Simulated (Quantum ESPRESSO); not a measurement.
# Irreducible k-points of a 10×10×10 mesh in zinc-blende GaN

## Problem

A ground-state calculation for a crystal solves the electronic problem separately at each k-point of a mesh. Points related by symmetry have the same energies, so only one of each set has to be treated, and the number of such sets largely fixes the cost of the run.

Consider non-magnetic GaN in its cubic zinc-blende phase, space group F-43m, with two atoms in the primitive cell. The mesh is centred on Γ and divides each primitive reciprocal vector into equal parts.

| quantity | symbol | value | unit | origin |
| --- | --- | --- | --- | --- |
| divisions along reciprocal vector 1 | $n_1$ | 10 | – | setting of the run |
| divisions along reciprocal vector 2 | $n_2$ | 10 | – | setting of the run |
| divisions along reciprocal vector 3 | $n_3$ | 10 | – | setting of the run |
| order of the point group | $∣P∣$ | 24 | – | from the space group |
| order of the group acting on k (point group with k → −k added) | $∣G∣$ | 48 | – | from the space group |
| mesh points with k ≡ −k | $F(I)$ | 8 | – | 2 for each even division and 1 for each odd one, multiplied |

(a) Find the group that relates k-points of equal energy, and estimate the number of inequivalent points by a simple division. Is the estimate too high or too low?

(b) Count the inequivalent points exactly from the mesh points that each operation leaves in place.

(c) How much work does symmetry save, and how much of the saving would remain if time reversal were the only symmetry left?

## The symmetry of the bands and a lower bound

For each operation $R$ of the point group, the band energies obey

$$E_n(R\mathbf k)=E_n(\mathbf k).$$

Zinc-blende GaN has no inversion centre, but in a non-magnetic crystal time reversal gives $E_n(-\mathbf k)=E_n(\mathbf k)$. Adding $\mathbf k\to-\mathbf k$ to the 24 operations of the point group doubles them, so $|G|=48$.

The mesh holds

$$N=n_1n_2n_3=10\times10\times10=1000$$

points. A general point has $|G|$ distinct images. If every point were general, the number of inequivalent points would be

$$\frac{N}{|G|}=\frac{1000}{48}=20.8.$$

No point can have more than $|G|$ images, but points on axes and mirror planes have fewer. The estimate is therefore a lower bound.

## Points that stay in place

Burnside's lemma corrects for the special points without listing the sets:

$$N_{\mathrm{irr}}=\frac{1}{|G|}\sum_R F(R).$$

Here $F(R)$ is the number of mesh points for which $R\mathbf k$ equals $\mathbf k$ up to a reciprocal-lattice vector.

Write $\mathbf k=(m_1\mathbf b_1+m_2\mathbf b_2+m_3\mathbf b_3)/10$, with each $m_i$ an integer from 0 to 9. In units of $2\pi/a$, where $a$ is the cubic lattice constant, take $\mathbf b_1=(-1,1,1)$, $\mathbf b_2=(1,-1,1)$ and $\mathbf b_3=(1,1,-1)$. Adding a reciprocal-lattice vector changes the $m_i$ by multiples of 10, so all conditions below hold modulo 10. One representative of each type is enough:

- **Mirror:** exchanging $x$ and $y$ requires $m_1=m_2$; reversing $z$ requires $m_3=m_1+m_2$. Either way two indices remain free.
- **Twofold rotation:** about $z$, $m_3$ is 0 or 5 and $m_1=m_2-m_3$; about a face diagonal, $m_3$ is 0 or 5 and $m_1=-m_2$. Each case gives two lines of ten points.
- **Fourfold rotation:** $m_1=m_2$ and $m_3=0$, one line.
- **Threefold rotation:** $m_1=m_2=m_3$, one line.
- **Inversion:** each index is 0 or 5.
- **Fourfold rotoinversion:** $m_1=-m_2$, $m_3=2m_2$ and $4m_2=0$. Hence $m_2$ is 0 or 5, which gives Γ and one X point.
- **Threefold rotoinversion:** all indices are equal, and are 0 or 5. This gives Γ and one L point.

operations of G on this mesh, gathered by kind and by the number of mesh points that each leaves in place (from the rotation matrices in the basis of the cell: F counts the solutions of (Rᵀ − 1)k = integer vector on the mesh):

| kind of operation | number of operations | fixed points F of each | product |
| --- | --- | --- | --- |
| identity | 1 | 1000 | 1000 |
| mirror | 9 | 100 | 900 |
| twofold rotation | 9 | 20 | 180 |
| fourfold rotation | 6 | 10 | 60 |
| threefold rotation | 8 | 10 | 80 |
| inversion | 1 | 8 | 8 |
| fourfold rotoinversion | 6 | 2 | 12 |
| threefold rotoinversion | 8 | 2 | 16 |

Adding the last column gives

$$\sum_R F(R)=2256,$$

and hence

$$N_{\mathrm{irr}}=\frac{2256}{48}=47.$$

The rough division keeps only the identity's 1000 in this sum. Of what it leaves out, the mirrors supply the largest part, 900: there are nine of them, and each holds a whole plane of the mesh in place.

## What the symmetry saves

The reduction relative to the full mesh is

$$\frac{N}{N_{\mathrm{irr}}}=\frac{1000}{47}=21.3.$$

Since the cost of a ground-state run is close to proportional to $N_{\mathrm{irr}}$, this is also roughly the saving in work. As a share of the ideal factor $|G|$ it is

$$\eta=\frac{21.3}{48}=0.44.$$

If time reversal alone survives, the group contains only the identity and $\mathbf k\to-\mathbf k$. The lemma then gives

$$N_{\mathrm{TR}}=\frac{N+F(I)}{2}=\frac{1000+8}{2}=504.$$

The saving against the full mesh is then only a factor of about 2, instead of 21.3. This is the count after a shift of one atom in a general direction, which removes every point operation except the identity. Distortions that break less of the symmetry, such as a strain along one cube axis, leave more of the group and fall in between. Magnetic order combined with spin–orbit coupling can remove $\mathbf k\to-\mathbf k$ as well; if no other operation is left either, all 1000 points are needed.

## Comparison with the program's reduction

The reference is the number of points to which Quantum ESPRESSO reduced the same mesh in a density-functional run. The starting structure was taken from the Materials Project.

| quantity | model | reference value | unit | model less reference |
| --- | --- | --- | --- | --- |
| irreducible k-points, against the number that the program reduced the mesh to | 47 | 47 (a) | – | 0 |
| rough estimate, against the same number | 20.8 | 47 (a) | – | −26.2 (−56 %) |

(a) Full calculation: Quantum ESPRESSO 7.5, DFT, PBE, plane waves, norm-conserving pseudopotentials.

The exact count agrees with the program. This checks the group and the counting, not the accuracy of the computed energies: the density functional does not enter the number as long as the crystal keeps its symmetry. The rough estimate is low by 56 %, entirely because it treats special points as general ones.

## The next calculation

The count is already exact for this mesh and group. The useful next step is to repeat the run on a denser mesh and see whether the physical quantity of interest changes. The number of inequivalent points would rise, and so would the cost.

The share $\eta$ would also rise. For $n$ divisions along each vector, the nine mirrors contribute $9n^2$ to the sum and the identity $n^3$, a ratio of $9/n$. At ten divisions the two are nearly equal, so the saving approaches 48 only when $n$ is much larger than 9.

Measured cost of this study's runs, whether or not they are used above (Quantum ESPRESSO's pw.x, PBE, GaN, 2 atoms, cutoff 104 Ry), all on 8 MPI ranks of Arm Neoverse V2, shared host:

| run | k-mesh | bands | wall time |
| --- | --- | --- | --- |
| SCF | 8×8×8 | – | 4.3 s |
| states at fixed density | 10×10×10 | 21 | 2.2 s |

Each time is that of one step. Some steps read the files of earlier runs, which need not all be listed here.
